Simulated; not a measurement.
## TlCl: electronic free energy of the static lattice less the lowest against volume, fitted and tested on a withheld row

The database entry behind the starting cell differs from later determinations by our own check (0.1 to 0.3 % short, probably kX units), so it need not match the best structure at ambient conditions.

System: TlCl, 1 Tl and 1 Cl in the cell, space group Pm-3m. From the study “TlCl: band edges against volume”.

Method: DFT LDA, scalar-relativistic, plane waves, PAW. Settings shared by all rows: cutoff 420 eV, 8×8×8 k-mesh, Gaussian occupations, smearing width 0.01 eV. A parabola through the 4 points from -1.9 to 2.7 GPa with the conduction minimum at X gives a gap of 1.57 eV and a slope of -78 meV/GPa at zero pressure. Semilocal functionals usually give gaps that are too small, and light masses that are too light along with them. Spin–orbit coupling is left out, which can shift and split bands of the heavier elements.

Each row is one run; the cell is scaled evenly and the fractional positions agree within 0.0002.

The table, with one value held back (times on 4 threads of Arm Neoverse V2, shared host):

| volume (Å³/atom) | electronic free energy of the static lattice less the lowest (meV/atom) | time |
| --- | --- | --- |
| 21.423 | 90.01 | 1.1 s |
| 22.683 | 34.14 | 1.2 s |
| 23.691 | 9.58 | 1.4 s |
| 24.447 | 0.33 | 1.4 s |
| 25.959 | 0.00 | 1.5 s |
| 26.715 | ? | 1.8 s |

Choose a law, fit it, and give the withheld electronic free energy of the static lattice less the lowest (volume = 26.715 Å³/atom).

**Law.** Energy against volume follows the Birch–Murnaghan form, which is a polynomial in the Eulerian strain: second order (which fixes B′ at 4), a parabola in t = (V/24.447)^(−2/3) − 1. In symbols, E = c0 + c1 t + c2 t², with electronic free energy of the static lattice less the lowest in meV/atom.

**Fit.** Least squares on 5 rows gives c0 = 0.051924, c1 = 290.576 and c2 = 7452.19.

| volume (Å³/atom) | t | computed | fit | computed − fit |
| --- | --- | --- | --- | --- |
| 21.423 | 0.092019 | 90.01 | 89.892 | 0.118 |
| 22.683 | 0.051195 | 34.14 | 34.460 | -0.320 |
| 23.691 | 0.021162 | 9.58 | 9.539 | 0.041 |
| 24.447 | 0 | 0.33 | 0.052 | 0.278 |
| 25.959 | -0.039218 | 0.00 | 0.118 | -0.118 |

The slope vanishes at t = -0.0195, so the minimum lies at V = 24.447 × (1 + t)^(−3/2) = 25.18 Å³/atom. There B = V d²E/dV² = (4/9)(1 + t)² (d²E/dt²) / V = 40.5 GPa.

**Prediction.** At volume = 26.715 Å³/atom, t = -0.05743, so the law predicts 7.943 meV/atom. The computed value is 6.96 meV/atom, 0.983 below the prediction. The row lies beyond the fitted rows, so this is an extrapolation. The miss is 4.8 times the rms residual of the fit, 0.205.

So the prediction fails: the law follows the fitted rows but not this one.

[Hosts, paths, dates, database ids (printed as entryN), source tags and the programs' standing remarks are cut or masked in the printed files.]
